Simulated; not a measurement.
# Charge state −1 of Zn_Al in AlN (F-43m)

How does the lattice of AlN (F-43m) respond to Zn_Al at charge −1, and which states lie at the filling edge? The model is a cell of 54 host atoms with 1 Al taken out and 1 Zn put in.

Program: an electronic-structure code. Level of theory: plane-wave PAW DFT, r2SCAN; relaxation and single points of a defect supercell at fixed charge in a uniform background. Results are calculated unless marked as measured.

## (1) Starting point

The cell holds 54 atoms: 26 Al, 27 N and 1 Zn. Cell: a = 9.269 Å, b = 9.269 Å, c = 9.269 Å, α = 60.0°, β = 60.0°, γ = 60.0°. It derives from AlN (space group F-43m). Nearest the centre at fractional (0.333, 0.667, 0.667): Zn35 at 0.00 Å, N34 at 1.89 Å, N18 at 1.89 Å, N30 at 1.89 Å, N36 at 1.89 Å, Al23 at 3.09 Å, Al31 at 3.09 Å, Al21 at 3.09 Å. The cell carries charge −1.

As a file:

```xyz
54
Lattice="0.0000 6.5542 6.5542 6.5542 0.0000 6.5542 6.5542 6.5542 0.0000" Properties=species:S:1:pos:R:3 pbc="T T T"
Al    0.0000    0.0000    0.0000
N     1.0924    1.0924    1.0924
Al    2.1847    2.1847    0.0000
N     3.2771    3.2771    1.0924
Al    4.3695    4.3695    0.0000
N     5.4618    5.4618    1.0924
Al    2.1847    0.0000    2.1847
N     3.2771    1.0924    3.2771
Al    4.3695    2.1847    2.1847
N     5.4618    3.2771    3.2771
Al    6.5542    4.3695    2.1847
N     7.6466    5.4618    3.2771
Al    4.3695    0.0000    4.3695
N     5.4618    1.0924    5.4618
Al    6.5542    2.1847    4.3695
N     7.6466    3.2771    5.4618
Al    8.7389    4.3695    4.3695
N     9.8313    5.4618    5.4618
Al    0.0000    2.1847    2.1847
N     1.0924    3.2771    3.2771
Al    2.1847    4.3695    2.1847
N     3.2771    5.4618    3.2771
Al    4.3695    6.5542    2.1847
N     5.4618    7.6466    3.2771
Al    2.1847    2.1847    4.3695
N     3.2771    3.2771    5.4618
Al    4.3695    4.3695    4.3695
N     5.4618    5.4618    5.4618
Al    6.5542    6.5542    4.3695
N     7.6466    7.6466    5.4618
Al    4.3695    2.1847    6.5542
N     5.4618    3.2771    7.6466
Al    6.5542    4.3695    6.5542
N     7.6466    5.4618    7.6466
Zn    8.7389    6.5542    6.5542
N     9.8313    7.6466    7.6466
Al    0.0000    4.3695    4.3695
N     1.0924    5.4618    5.4618
Al    2.1847    6.5542    4.3695
N     3.2771    7.6466    5.4618
Al    4.3695    8.7389    4.3695
N     5.4618    9.8313    5.4618
Al    2.1847    4.3695    6.5542
N     3.2771    5.4618    7.6466
Al    4.3695    6.5542    6.5542
N     5.4618    7.6466    7.6466
Al    6.5542    8.7389    6.5542
N     7.6466    9.8313    7.6466
Al    4.3695    4.3695    8.7389
N     5.4618    5.4618    9.8313
Al    6.5542    6.5542    8.7389
N     7.6466    7.6466    9.8313
Al    8.7389    8.7389    8.7389
N     9.8313    9.8313    9.8313
```

Screening for the image-charge correction: ε∞ = 4.64, ε0 = 8.51, computed on the host (DFPT, PBEsol, on the r2SCAN cell), and a cell off the functional's own equilibrium shifts the ionic part.

The cell's shortest repeat is 9.3 Å.

## (2) Relaxing the atoms, r2SCAN

Each atom starts 0.05 Å or so off its site in a random direction: a symmetric start keeps its symmetry, and would miss off-centre moves and Jahn–Teller distortions. Forces are taken at one point at (¼, ¼, ¼). The cell holds 1 electron more than the neutral one, with a uniform background that keeps it neutral on the whole.

qm1.relax/input.yaml

```yaml
crystal:
  lattice:
    - [0.0, 6.55418986, 6.55418986]
    - [6.55418986, 0.0, 6.55418986]
    - [6.55418986, 6.55418986, 0.0]
  atoms:
    - { symbol: Al, position: [0.0, 0.0, 0.0] }
    - { symbol: "N", position: [0.08333333, 0.08333333, 0.08333333] }
    - { symbol: Al, position: [0.0, 0.0, 0.33333333] }
    - { symbol: "N", position: [0.08333333, 0.08333333, 0.41666667] }
    - { symbol: Al, position: [0.0, 0.0, 0.66666667] }
    - { symbol: "N", position: [0.08333333, 0.08333333, 0.75] }
    - { symbol: Al, position: [0.0, 0.33333333, 0.0] }
    - { symbol: "N", position: [0.08333333, 0.41666667, 0.08333333] }
    - { symbol: Al, position: [0.0, 0.33333333, 0.33333333] }
    - { symbol: "N", position: [0.08333333, 0.41666667, 0.41666667] }
    - { symbol: Al, position: [0.0, 0.33333333, 0.66666667] }
    - { symbol: "N", position: [0.08333333, 0.41666667, 0.75] }
    - { symbol: Al, position: [0.0, 0.66666667, 0.0] }
    - { symbol: "N", position: [0.08333333, 0.75, 0.08333333] }
    - { symbol: Al, position: [0.0, 0.66666667, 0.33333333] }
    - { symbol: "N", position: [0.08333333, 0.75, 0.41666667] }
    - { symbol: Al, position: [0.0, 0.66666667, 0.66666667] }
    - { symbol: "N", position: [0.08333333, 0.75, 0.75] }
    - { symbol: Al, position: [0.33333333, 0.0, 0.0] }
    - { symbol: "N", position: [0.41666667, 0.08333333, 0.08333333] }
    - { symbol: Al, position: [0.33333333, 0.0, 0.33333333] }
    - { symbol: "N", position: [0.41666667, 0.08333333, 0.41666667] }
    - { symbol: Al, position: [0.33333333, 0.0, 0.66666667] }
    - { symbol: "N", position: [0.41666667, 0.08333333, 0.75] }
    - { symbol: Al, position: [0.33333333, 0.33333333, 0.0] }
    - { symbol: "N", position: [0.41666667, 0.41666667, 0.08333333] }
    - { symbol: Al, position: [0.33333333, 0.33333333, 0.33333333] }
    - { symbol: "N", position: [0.41666667, 0.41666667, 0.41666667] }
    - { symbol: Al, position: [0.33333333, 0.33333333, 0.66666667] }
    - { symbol: "N", position: [0.41666667, 0.41666667, 0.75] }
    - { symbol: Al, position: [0.33333333, 0.66666667, 0.0] }
    - { symbol: "N", position: [0.41666667, 0.75, 0.08333333] }
    - { symbol: Al, position: [0.33333333, 0.66666667, 0.33333333] }
    - { symbol: "N", position: [0.41666667, 0.75, 0.41666667] }
    - { symbol: Zn, position: [0.33333333, 0.66666667, 0.66666667] }
    - { symbol: "N", position: [0.41666667, 0.75, 0.75] }
    - { symbol: Al, position: [0.66666667, 0.0, 0.0] }
    - { symbol: "N", position: [0.75, 0.08333333, 0.08333333] }
    - { symbol: Al, position: [0.66666667, 0.0, 0.33333333] }
    - { symbol: "N", position: [0.75, 0.08333333, 0.41666667] }
    - { symbol: Al, position: [0.66666667, 0.0, 0.66666667] }
    - { symbol: "N", position: [0.75, 0.08333333, 0.75] }
    - { symbol: Al, position: [0.66666667, 0.33333333, 0.0] }
    - { symbol: "N", position: [0.75, 0.41666667, 0.08333333] }
    - { symbol: Al, position: [0.66666667, 0.33333333, 0.33333333] }
    - { symbol: "N", position: [0.75, 0.41666667, 0.41666667] }
    - { symbol: Al, position: [0.66666667, 0.33333333, 0.66666667] }
    - { symbol: "N", position: [0.75, 0.41666667, 0.75] }
    - { symbol: Al, position: [0.66666667, 0.66666667, 0.0] }
    - { symbol: "N", position: [0.75, 0.75, 0.08333333] }
    - { symbol: Al, position: [0.66666667, 0.66666667, 0.33333333] }
    - { symbol: "N", position: [0.75, 0.75, 0.41666667] }
    - { symbol: Al, position: [0.66666667, 0.66666667, 0.66666667] }
    - { symbol: "N", position: [0.75, 0.75, 0.75] }
  host:
    repeats: [3, 3, 3]
    atoms:
      - { symbol: Al, position: [0.0, 0.0, 0.0] }
      - { symbol: "N", position: [0.25, 0.25, 0.25] }
total_charge: -1
basis:
  ecutwfc: 500
  xc_grid: 2
hamiltonian:
  xc: r2scan
  pseudopotentials: { kind: paw, paw: { folder: soft_1 } }
kpoints:
  mp_grid: { grid: [1, 1, 1], shift: [0.25, 0.25, 0.25] }
scf:
  occupations: { method: fixed }
  max_iter: 100
output:
  forces: true
  charged_corrections:
    epsilon: 4.64
    static_epsilon: 8.51
    defect_position: [0.333333, 0.666667, 0.666667]
relax:
  f_tol: 0.02
  max_steps: 80
  random_displacement: { amplitude: 0.05, seed: 403 }
checkpoint:
  write: "../qm1.relax.run"
  compress: false
  write_wavefunctions: true
  write_every: 100000
```

Started as:

```sh
$ dft run input.yaml --threads 4 --pin off --max-ram 7536MiB --backend cpu --events-out ev --progress --plain --runs-dir out
```

Numbers of over 12 decimals in the logs are rounded to 6 here.

What it wrote:

```text
[... repeated set-up lines and file paths are left out, and long positions are rounded to six places ...]
Engine: dft, aarch64-unknown-linux-gnu
Pseudopotentials: kind: paw
Pseudopotential: Al, paw, valence charge 3, recommended cutoff 500 eV (meta_gga), soft_1/Al.paw
Pseudopotential: N, paw, valence charge 5, recommended cutoff 500 eV (meta_gga), soft_1/N.paw
Pseudopotential: Zn, paw, valence charge 12, recommended cutoff 500 eV (meta_gga), soft_1/Zn.paw
Functional definition: r2SCAN
  parameter k0 = 0.174
  parameter k1 = 0.065
  parameter a1 = 4.9479
  exchange = r2scan_x(k0 = k0, k1 = k1, a1 = a1)
  correlation = r2scan_c
Crystal: 54 atoms, lattice volume = 563.102 Å³
Basis set: ecut = 500 eV, 14331 PW (Γ), exchange–correlation on 144×144×144 points (8 copies of the dense FFT grid, shifted against one another)
Bands: 167, of which v1, the nominal top of the filled ones, is band 113 counted from 1 (112 counted from 0)
Symmetry: 1 space group operations
k-points: 1
Non-local potential: Al, projectors of the file, l = 0: 2, l = 1: 2, l = 2: 1
Non-local potential: N, projectors of the file, l = 0: 2, l = 1: 2, l = 2: 1
Non-local potential: Zn, projectors of the file, l = 0: 2, l = 1: 2, l = 2: 3, l = 3: 1
PAW form: soft (Blöchl's): semilocal exchange-correlation on the pseudo side does not see the compensation charge
PAW frozen core: Al, regenerated for the run's functional (the file was generated under x = pbe(κ = 0.804, μ = 0.219515), c = pbe(β = 0.066725))
PAW frozen core: N, regenerated for the run's functional (the file was generated under x = pbe(κ = 0.804, μ = 0.219515), c = pbe(β = 0.066725))
PAW frozen core: Zn, regenerated for the run's functional (the file was generated under x = pbe(κ = 0.804, μ = 0.219515), c = pbe(β = 0.066725))
PAW one-centre angular grid: Al, 302 points (default); XC on 160 Gauss nodes
PAW one-centre angular grid: N, 302 points (default); XC on 160 Gauss nodes
PAW one-centre angular grid: Zn, 590 points (default); XC on 160 Gauss nodes
Initial density: superposition of atomic densities (chi_scale 0.1, normalization cell, long waves kept (reshape's long-wave potential 0.23 eV rms))
Initial wavefunctions: pseudopotential atomic-orbital guess
Functional: x = r2scan, c = r2scan; τ floored in thin density (d = 2e-4 eV/Å³)
SCF iter   1: F=—  HF=-27862.537368 eV  |F-HF|=—  |Δ(HF+E_count)|=         —  Δρ=1.32e-1  dr2=1.22e2  dr2_τ=1.43e1  ethr=3.10e-3  ⟨swp⟩=5.0  Hψ=555  notcnv=0  defer=50
preconditioner: auto → Resta (q_TF=auto, 2.343 Å⁻¹)  ε∞=3.4  [insulator: Δε(μ)=5.467 eV  Ē_g=15.284 eV  n_scr=112 (ndim 8)  ℏωp=23.5 eV  f_vac=0.000  ε∞_Penn≈3.4]
SCF iter   2: F=—  HF=-27833.583167 eV  |F-HF|=—  |Δ(HF+E_count)|=    2.90e1  Δρ=4.70e-2  dr2=9.07e0  dr2_τ=2.49e0  ethr=3.10e-3  ⟨swp⟩=4.0  Hψ=298  notcnv=0  defer=50
SCF iter   3: F=—  HF=-27835.911120 eV  |F-HF|=—  |Δ(HF+E_count)|=    2.33e0  Δρ=2.43e-2  dr2=2.16e0  dr2_τ=1.10e-1  ethr=3.10e-3  ⟨swp⟩=3.0  Hψ=275  notcnv=0  defer=50
SCF iter   4: F=—  HF=-27836.450119 eV  |F-HF|=—  |Δ(HF+E_count)|=   5.39e-1  Δρ=1.49e-2  dr2=6.52e-1  dr2_τ=6.19e-3  ethr=9.56e-4  ⟨swp⟩=3.0  Hψ=188  notcnv=0  defer=50
SCF iter   5: F=—  HF=-27836.178984 eV  |F-HF|=—  |Δ(HF+E_count)|=   2.71e-1  Δρ=1.73e-3  dr2=1.02e-2  dr2_τ=1.00e-3  ethr=2.89e-4  ⟨swp⟩=2.0  Hψ=259  notcnv=0  defer=51
SCF iter   6: F=—  HF=-27836.180882 eV  |F-HF|=—  |Δ(HF+E_count)|=   1.90e-3  Δρ=5.96e-4  dr2=1.68e-3  dr2_τ=9.20e-5  ethr=4.51e-6  ⟨swp⟩=2.0  Hψ=205  notcnv=0  defer=52
SCF iter   7: F=—  HF=-27836.180811 eV  |F-HF|=—  |Δ(HF+E_count)|=   7.10e-5  Δρ=1.78e-4  dr2=1.51e-4  dr2_τ=2.09e-5  ethr=7.44e-7  ⟨swp⟩=2.0  Hψ=213  notcnv=0  defer=52
SCF iter   8: F=—  HF=-27836.180824 eV  |F-HF|=—  |Δ(HF+E_count)|=   1.29e-5  Δρ=9.93e-5  dr2=3.55e-5  dr2_τ=1.19e-6  ethr=6.69e-8  ⟨swp⟩=2.0  Hψ=230  notcnv=0  defer=52
SCF iter   9: F=-27836.180817 eV  HF=-27836.180818 eV  |F-HF|=5.37e-7  |Δ(HF+E_count)|=   6.26e-6  Δρ=1.30e-5  dr2=8.45e-7  dr2_τ=1.17e-7  ethr=4.42e-9  ⟨swp⟩=5.0  Hψ=532  notcnv=0
SCF 1 converged in 9 iterations: F = -27836.180817 eV  dr2 = 8.45e-7
  greatest PAW one-centre occupation: 0.985 electrons in one spin orbital (limit 2), on the Zn atom at site 34 (counted from 0), in its partial waves of l = 2
relax step   1: F+E_penalty+E_count = -27836.18081727 eV  Δ(F+E_penalty+E_count) = +0.000e0 eV  max|allowed force component| = 2.521e0 eV/Å  Δτ_max = 0.0000 Å  (9 SCF iters, dr2 threshold 1.00e-5 eV, accepted)
[... the SCF cycles and remarks between the steps are left out from here to the last step ...]
relax step   2: F+E_penalty+E_count = -27837.97919390 eV  Δ(F+E_penalty+E_count) = -1.798e0 eV  max|allowed force component| = 1.446e0 eV/Å  Δτ_max = 0.0780 Å  (6 SCF iters, dr2 threshold 1.00e-4 eV, accepted)
relax step   3: F+E_penalty+E_count = -27838.60597554 eV  Δ(F+E_penalty+E_count) = -6.268e-1 eV  max|allowed force component| = 6.231e-2 eV/Å  Δτ_max = 0.0778 Å  (6 SCF iters, dr2 threshold 1.00e-4 eV, accepted)
relax step   4: F+E_penalty+E_count = -27838.60597691 eV  Δ(F+E_penalty+E_count) = -1.367e-6 eV  max|allowed force component| = 6.229e-2 eV/Å  Δτ_max = 0.0000 Å  (4 SCF iters, accepted)
relax step   5: F+E_penalty+E_count = -27838.60562752 eV  Δ(F+E_penalty+E_count) = +3.494e-4 eV  max|allowed force component| = 5.451e-2 eV/Å  Δτ_max = 0.0114 Å  (6 SCF iters, rejected (line search))
SCF iter   1: F=—  HF=-27838.608464 eV  |F-HF|=—  |Δ(HF+E_count)|=         —  Δρ=5.32e-4  dr2=1.59e-3  dr2_τ=5.47e-3  ethr=6.50e-6  ⟨swp⟩=5.0  Hψ=336  notcnv=0  defer=51
SCF iter   2: F=—  HF=-27838.608294 eV  |F-HF|=—  |Δ(HF+E_count)|=   1.70e-4  Δρ=2.81e-4  dr2=4.33e-4  dr2_τ=1.18e-5  ethr=7.03e-7  ⟨swp⟩=2.0  Hψ=237  notcnv=0  defer=51
SCF iter   3: F=—  HF=-27838.608223 eV  |F-HF|=—  |Δ(HF+E_count)|=   7.04e-5  Δρ=9.70e-5  dr2=4.27e-5  dr2_τ=9.95e-6  ethr=1.92e-7  ⟨swp⟩=2.0  Hψ=207  notcnv=0  defer=50
SCF iter   4: F=—  HF=-27838.607968 eV  |F-HF|=—  |Δ(HF+E_count)|=   2.56e-4  Δρ=2.68e-5  dr2=2.81e-6  dr2_τ=1.68e-7  ethr=1.89e-8  ⟨swp⟩=2.0  Hψ=226  notcnv=0  defer=50
SCF iter   5: F=—  HF=-27838.607969 eV  |F-HF|=—  |Δ(HF+E_count)|=   1.38e-6  Δρ=1.55e-5  dr2=7.76e-7  dr2_τ=2.69e-8  ethr=1.24e-9  ⟨swp⟩=2.0  Hψ=206  notcnv=0  defer=50
SCF iter   6: F=-27838.607969 eV  HF=-27838.607969 eV  |F-HF|=7.78e-8  |Δ(HF+E_count)|=   2.45e-7  Δρ=4.83e-6  dr2=9.11e-8  dr2_τ=4.98e-9  ethr=4.42e-11  ⟨swp⟩=3.0  Hψ=577  notcnv=0
SCF 6 converged in 6 iterations: F = -27838.607969 eV  dr2 = 9.11e-8
relax step   6: F+E_penalty+E_count = -27838.60796873 eV  Δ(F+E_penalty+E_count) = -1.992e-3 eV  max|allowed force component| = 1.576e-2 eV/Å  Δτ_max = 0.0055 Å  (6 SCF iters, accepted)
NSCF: frozen V_eff on 1 k-points
the band table was solved once a step of the walk had ended and its energy, with any forces and stress, was formed, with the checks that follow a solve (997 applications of the Hamiltonian). They found nothing against the state; [...]
iter 1 solved again at ethr=4.03e-11 eV; its pass at ethr=3.10e-3 eV (dr2=9.11e-8 eV) is discarded
SCF iter   1: F=—  HF=-27838.607969 eV  |F-HF|=—  |Δ(HF+E_count)|=         —  Δρ=4.83e-6  dr2=9.12e-8  dr2_τ=4.98e-9  ethr=4.03e-11  ⟨swp⟩=1.0  Hψ=467  notcnv=0
SCF iter   2: F=-27838.607969 eV  HF=-27838.607969 eV  |F-HF|=6.38e-9  |Δ(HF+E_count)|=   1.51e-8  Δρ=2.27e-6  dr2=2.08e-8  dr2_τ=7.15e-10  ethr=4.03e-11  ⟨swp⟩=4.0  Hψ=475  notcnv=0
SCF 7 converged in 2 iterations: F = -27838.607969 eV  dr2 = 2.08e-8
NSCF: frozen V_eff on 1 k-points
the band table was solved once a step of the walk had ended and its energy, with any forces and stress, was formed, with the checks that follow a solve (677 applications of the Hamiltonian). They found nothing against the state; [...]
SCF converged after 2 iterations
Free energy (F): -27838.607969 eV
Harris-Foulkes:  -27838.607969 eV  (|F-HF|=6.38e-9)
Internal energy: -27838.607969 eV  (E = F + TS)
E sigma→0 (E₀):  -27838.607969 eV
Fermi energy:    7.426247 eV
--- Per-component energies (eV) ---
  E_band       = 364.001781
  E_kinetic    = 4405.560266
  E_local      = -8128.609469  (includes V_loc(G=0)·N_el)
  E_nonlocal   = 1997.303819
  E_hartree    = 3116.847195
  E_xc         = -2643.725048
  E_vxc        = -3214.740312  (∫ρ·V_xc dr)
  E_paw        = -17778.642356  (= ΣΔE_a)
  E_vpaw       = -1100.634208  (= ΣTr[D̂ρ^β])
  E_aug_tail   = -0.000084  (compensation charges beyond the density's cutoff)
  E_vtau       = 171.422572  (kinetic-family band-sum trace: ∫τ·v_τ [+ j·A + Jᵃ·Aᵃ] dr)
  E_ewald      = -8804.798614
  E_core_change = -2.543677  (= ΣΔE_core)
  E_smearing   = -0.000000  (= −TS)
  E_closure    = -0.000000  (closes the sum)
  E_deformation_potential = -17.172959  (in the stress; not in F)
  Σ components = -27838.607969   (vs F -27838.607969, Δ=0.00e0)
--- Forces (eV/Å), atoms counted from 1 ---
  atom   1  Al    -0.00657883     0.00135927    -0.00315672
  atom   2  N     -0.00274034    -0.00167712     0.00158364
  [... 2 atoms left out ...]
  atom   5  Al    -0.00106051    -0.00760286    -0.00500770
  [... 12 atoms left out ...]
  atom  18  N      0.00091838    -0.00286249     0.00076407
  [... 4 atoms left out ...]
  atom  23  Al    -0.00255658    -0.00167386     0.00014315
  [... 1 atom left out ...]
  atom  25  Al     0.01362396     0.00114114     0.00517480
  [... 4 atoms left out ...]
  atom  30  N     -0.00305300    -0.00943916    -0.00041277
  atom  31  Al    -0.00106789     0.00640304    -0.00634361
  [... 2 atoms left out ...]
  atom  34  N     -0.00026861    -0.00282750     0.00103795
  atom  35  Zn     0.00150862     0.00221147    -0.00659856
  atom  36  N     -0.00010056    -0.00627329     0.00175906
  [... 16 atoms left out ...]
  atom  53  Al     0.00452233     0.00906343     0.00857998
  [... 1 atom left out ...]
  max |Σ_I F_I| component: 1.72e-2 eV/Å
--- Charged-cell corrections in eV (Makov–Payne, q = -1.000 e, ε = 8.510) ---
  F (periodic)     = -27838.607969  (uncorrected; the corrections below are reported, never added to it)
  E_corr1          = +0.295917  (monopole, q²α_M/2εL)
  F Makov-Payne    = -27838.312052  (F + E_corr1; no measured alignment; for a localised charge, not one spread in a band: unchecked)
  no potential alignment in this run, which stands beside a crystal: run the host's input off dft write-host-input, and read the two finished runs by dft place-levels (neither reads a slab, a wire or a sheet, whose cell leaves a vacuum)
--- Band table (eV) ---
  k-point 0: bands = ["-8.8732", "-8.1309", "-7.7270", "-7.7264", [... 159 left out ...] "17.9805", "18.0219", "18.7090", "18.8833"]
--- Relaxed structure (6 steps of the walk, 5 accepted, 0 SCFs on fresh bases) ---
  F+E_penalty+E_count = -27838.60796873 eV   max|allowed force component| = 1.576e-2 eV/Å
  atoms:
    - { symbol: Al, position: [0.001069, -0.001439, -0.000410] }
    - { symbol: N, position: [0.084131, 0.082559, 0.083667] }
    [... 2 atoms left out ...]
    - { symbol: Al, position: [0.000435, -0.002624, 0.667643] }
    [... 12 atoms left out ...]
    - { symbol: N, position: [0.068946, 0.754108, 0.755161] }
    [... 4 atoms left out ...]
    - { symbol: Al, position: [0.334830, -0.002283, 0.667666] }
    [... 1 atom left out ...]
    - { symbol: Al, position: [0.334843, 0.332126, -0.001577] }
    [... 4 atoms left out ...]
    - { symbol: N, position: [0.422454, 0.400672, 0.755221] }
    - { symbol: Al, position: [0.334819, 0.666617, -0.001299] }
    [... 2 atoms left out ...]
    - { symbol: N, position: [0.422419, 0.754214, 0.401659] }
    - { symbol: Zn, position: [0.334401, 0.666169, 0.667050] }
    - { symbol: N, position: [0.422881, 0.754650, 0.755689] }
    [... 16 atoms left out ...]
    - { symbol: Al, position: [0.665889, 0.666569, 0.667579] }
    [... 1 atom left out ...]
```

Elapsed: 54 s, on 4 threads of Arm Neoverse V1, shared host; peak memory 1.2 GiB; 3.4 min of CPU time.

Step by step:

| step | energy less that of the first step (eV) | largest force component (eV/Å) |
| --- | --- | --- |
| 1 | 0.0000 | 2.5212 |
| 2 | -1.7984 | 1.4456 |
| 3 | -2.4252 | 0.0623 |
| 4 | -2.4252 | 0.0623 |
| 5 | -2.4248 | 0.0545 |
| 6 | -2.4272 | 0.0158 |

Relaxation step 5 was tried and not accepted.

The atoms that moved most (Å, from the sites as typed, ahead of the random displacement, the mean shift of all atoms taken out):

| atom | dx | dy | dz | length |
| --- | --- | --- | --- | --- |
| N36 | 0.072 | 0.072 | 0.072 | 0.125 |
| N34 | -0.066 | -0.067 | 0.066 | 0.115 |
| N30 | -0.066 | 0.066 | -0.066 | 0.115 |
| N18 | 0.065 | -0.066 | -0.067 | 0.114 |
| Al25 | -0.014 | -0.006 | 0.003 | 0.016 |
| Al5 | -0.006 | 0.003 | -0.014 | 0.015 |
| Al13 | -0.007 | -0.013 | 0.003 | 0.015 |
| Al51 | 0.003 | -0.014 | -0.006 | 0.015 |

The largest force component ends at 0.0158 eV/Å, within the tolerance of 0.02 eV/Å. The energy fell by 2.43 eV, counted from the randomly displaced start.

Neighbours of Zn35 at the end:

| atom | distance (Å) |
| --- | --- |
| N34 | 2.009 |
| N18 | 2.009 |
| N30 | 2.009 |
| N36 | 2.010 |
| Al53 | 3.077 |
| Al23 | 3.078 |
| Al31 | 3.078 |
| Al51 | 3.083 |
| Al5 | 3.083 |
| Al21 | 3.083 |
| Al47 | 3.083 |
| Al13 | 3.084 |
| Al25 | 3.084 |
| Al33 | 3.091 |
| Al29 | 3.091 |
| Al17 | 3.092 |

(Continued in part 2 of 2.)

[Logs are printed without paths, hosts, clocks, repeated set-up lines and the standing remarks that a program may print on its own settings, such as how far it seeks lower states.]

[Hosts, paths, dates, database ids (printed as entryN), source tags and the programs' standing remarks are cut or masked in the printed files.]

[A defect's name tells the site on which it was built; relaxed atoms can leave that site.]

[For some hosts the program warned that the k-mesh of the response run may be too coarse for force constants and the static dielectric constant; such warnings are not shown here.]
